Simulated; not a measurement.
# From PBEsol to G0W0: CaHBr (layers cut from the bulk crystal), part 3 of 3

How far does one-shot GW move the PBEsol gap of CaHBr (layers cut from the bulk crystal)?

PBEsol, then G0W0 on it, plane waves, PAW. Known limits of the many-body steps: not at the basis limit; coarse mesh for a sheet; no spin-orbit coupling.

So far. Step 3 (The PBEsol band structure): The gap is indirect, with the least direct gap 0.08 eV higher. Step 4 (One-shot GW): The gap on the mesh goes from 3.91 eV to 6.59 eV, a correction of +2.67 eV. Between the two edge states, bare exchange in place of the xc potential would open the gap by 8.79 eV, and correlation takes back 6.12 eV.

### 5. What spin-orbit coupling does to the gap

Spin-orbit coupling can split or shift the edges; a non-collinear run measures by how much.

This step: DFT, PBEsol with spin-orbit coupling, plane waves, PAW; PAW set soft_1.

input.yaml

```yaml
crystal:
  lattice:
    - [3.7578415835, 0.0, 0.0]
    - [0.0, 3.7578415835, 0.0]
    - [0.0, 0.0, 48.5]
  atoms:
    - { symbol: Br, position: [0.0, 0.5, 0.3695835134] }
    - { symbol: Ca, position: [0.5, 0.0, 0.3970131459] }
    - { symbol: H, position: [0.5, 0.5, 0.4230615292] }
    - { symbol: H, position: [0.0, 0.0, 0.4230615292] }
    - { symbol: Ca, position: [0.0, 0.5, 0.4491791566] }
    - { symbol: Br, position: [0.5, 0.0, 0.4750535833] }
    - { symbol: Br, position: [0.0, 0.5, 0.5249464167] }
    - { symbol: Ca, position: [0.5, 0.0, 0.5508208434] }
    - { symbol: H, position: [0.5, 0.5, 0.5769384708] }
    - { symbol: H, position: [0.0, 0.0, 0.5769384708] }
    - { symbol: Ca, position: [0.0, 0.5, 0.6029868541] }
    - { symbol: Br, position: [0.5, 0.0, 0.6304164866] }
  periodic: [true, true, false]
kpoints:
  mp_grid: { grid: [6, 6, 1] }
  band_path:
    path:
      - [0.0, 0.0, 0.0]
      - [0.5, 0.0, 0.0]
      - [0.5, 0.5, 0.0]
      - [0.0, 0.5, 0.0]
      - [0.0, 0.1666666667, 0.0]
    npoints: 1
hamiltonian:
  xc: pbesol
  pseudopotentials: { kind: paw_fr, paw: { folder: soft_1 }, xc_functional: pbe }
scf:
  occupations: { method: fixed }
  n_extra_bands: 16
magnetization:
  noncollinear: true
  spin_orbit: true
output:
  eigenvalues: true
  forces: true
  stress: true
  write_density: true
  write_potential: true
  elf: true
  volumetric_format: npy
```

Started as:

```console
> dft run input.yaml --threads 2 --pin off --max-ram 92160MiB --backend cuda --events-out ev --progress --plain --runs-dir out --devices 1 --max-vram 13GiB
```

Numbers of over 12 decimals in the logs are rounded to 6 here.

Output:

```text
[...]
GPUs: using 1 of 1 available (devices: 1).
[...]
non-collinear run that drives no moment, with spin-orbit: no starting moment large enough to seed its density (crystal.atoms[].spin), no starting occupations that ask for one, no magnetisation constraint and no magnetic field, so the semilocal B_xc is pinned to zero
[...]
GPU FFT provider: cuFFT
GPU libraries: cuBLAS 13.8.2, cuFFT 12.4.0, cuSOLVER 12.3.4
Crystal: 12 atoms, lattice volume = 684.887 Å³
Basis set: ecut = 420 eV, 13363 PW (Γ), exchange–correlation on 54×54×720 points (8 copies of the dense FFT grid, shifted against one another)
Bands: 88, of which v1, the nominal top of the filled ones, is band 72 counted from 1 (71 counted from 0)
Symmetry: 16 space group operations + 16 with time reversal
[...]
k-points: 10 of 36
Projection manifold: j_resolved (fully-relativistic pseudo-atomic orbitals)
[...]
GPU buffer pool allocated for 262440 grid points (all kernels)
[...]
SCF iter   1: F=—  HF=-18203.871880 eV  |F-HF|=—  |Δ(HF+E_count)|=         —  Δρ=2.51e-2  dr2=8.41e0  dr2_m=0.00e0 (ungated)  ethr=3.10e-3  |M|=0.00e0 ∫|m|=0.00e0 μB  |m|>n=0.0e0 m-floor=0.0e0 τ_xc=0.0e0  β_m=0.30  ⟨swp⟩=14.5  Hψ=3042  notcnv=0  defer=142
[...]
spin=Noncollinear: Resta preconditioning applied to the charge; magnetization (m_x, m_y, m_z) channels mix plain (no charge-response kernel on spin).
[...]
site 11: m = (+0.0000, +0.0000, +0.0000) μB, |m| = 0.0000 μB  (R = 1.23 Å)
Free energy (F): -18201.366311 eV
[...]
Internal energy: -18201.366311 eV  (E = F + TS)
E sigma→0 (E₀):  -18201.366311 eV
Fermi energy:    -6.706605 eV
[...]
--- Forces (eV/Å), atoms counted from 1 ---
  atom   1  Br     0.00000000     0.00000000    -0.07104697
  atom   2  Ca     0.00000000     0.00000000    -0.06541990
  atom   3  H      0.00000000     0.00000000    -0.00419368
  atom   4  H      0.00000000     0.00000000    -0.00419368
  atom   5  Ca     0.00000000     0.00000000    -0.03114720
  atom   6  Br     0.00000000     0.00000000     0.00803096
  atom   7  Br     0.00000000     0.00000000    -0.00803096
  atom   8  Ca     0.00000000     0.00000000     0.03114720
  atom   9  H      0.00000000     0.00000000     0.00419368
  atom  10  H      0.00000000     0.00000000     0.00419368
  atom  11  Ca     0.00000000     0.00000000     0.06541990
  atom  12  Br     0.00000000     0.00000000     0.07104697
  max |Σ_I F_I| component: 2.02e-28 eV/Å
--- 2D stress c σ (N/m, compression-positive) ---
        2.752315       0.000000       0.000000
        0.000000       2.752315       0.000000
        0.000000       0.000000       0.000000
  P = ½ c Tr σ = 2.7523 N/m
--- Band table (eV; the first three rows and the last of 10) ---
  k-point 0: bands = [... 68 lower, -6.8534, -6.8534, -6.7638, -6.7638, -2.8214, -2.8214, -2.7070, -2.7070, ... 12 higher]
  k-point 1: bands = [... 68 lower, -6.8174, -6.8174, -6.7066, -6.7066, -2.3986, -2.3986, -2.3019, -2.3019, ... 12 higher]
  k-point 2: bands = [... 68 lower, -6.9219, -6.9219, -6.8553, -6.8553, -2.3010, -2.3010, -2.0274, -2.0274, ... 12 higher]
  k-point 9: bands = [... 68 lower, -7.6800, -7.6800, -7.6800, -7.6800, -2.4684, -2.4684, -2.4684, -2.4684, ... 12 higher]
  ° read free of the cell's end (the report's vacuum.weakly_bound_levels)
[key lines of the parts left out:]
SCF converged after 10 iterations
Magnetization: |M| = 0.0000 μB,  M = (+0.0000, +0.0000, +0.0000) μB
```

Wall time 15 s (1 × NVIDIA H100 80GB HBM3 (shared by 6 runs) with 2 threads of AMD EPYC 7R13 (Zen 3), shared host); peak memory 1.7 GiB.

Numbers from this step:

```
gap                             : 3.885 eV
valence top at                  : k = (0.000, 0.167, 0.000)
conduction bottom at            : Γ
least direct gap                : 3.942 eV
cell height                     : 48.5 Å
thickness between outer atoms   : 12.65 Å
ionisation potential (top face) : 6.707 eV
electron affinity (top face)    : 2.821 eV
```

The gap stands −0.03 eV against PBEsol.

With spin-orbit coupling the PBEsol gap goes from 3.914 eV to 3.885 eV, a change of −0.029 eV, read at the same corners and edge points and on the mesh. Added to the G0W0 gap, 6.588 eV, it gives 6.559 eV.

### 6. What came out

| Item | Value |
| --- | --- |
| PBEsol gap | 3.91 eV, indirect |
| G0W0 gap on the mesh | 6.59 eV, from k = (0.000, 0.167, 0.000) to k = Γ |
| with the spin-orbit change | 6.56 eV |
| GW settings | 6×6×1 mesh, 814 empty bands, screening to 65 eV, PAW set soft_1 files |
| known limits | not at the basis limit; coarse mesh for a sheet |

**Reading.** The correction moves the gap on the mesh from 3.91 eV to 6.59 eV (+2.67 eV): the valence edge shifts by −1.11 eV and the conduction edge by +1.57 eV on the run's own scale; in a sheet such absolute shifts are far from their band limit. Z is 0.79 and 0.81 at the edges, as usual for well-defined quasiparticles. The GW step took 75 s, about 7.3 times the 10 s of the PBEsol step. Bands and cutoff are finite, so the gap is not at the basis limit. The miss can reach some tenths of an eV and take either sign; the mesh is an error of its own. The mesh in the plane is coarse for a sheet; gap and any exciton binding can still move on denser ones.

[Paths, hosts, dates, memory and timing lines, banners, echoed tables and standing remarks are left out of the program output.]

[Logs are printed without paths, hosts, clocks, repeated set-up lines and the standing remarks that a program may print on its own settings, such as how far it seeks lower states.]

[Runs of the session that timed out or met a known fault of the program may be left out.]

[Cells called generated may have been cut or substituted from an entry of the Crystallography Open Database or the Materials Project.]

[Hosts, paths, dates, database ids (printed as entryN), source tags and the programs' standing remarks are cut or masked in the printed files.]
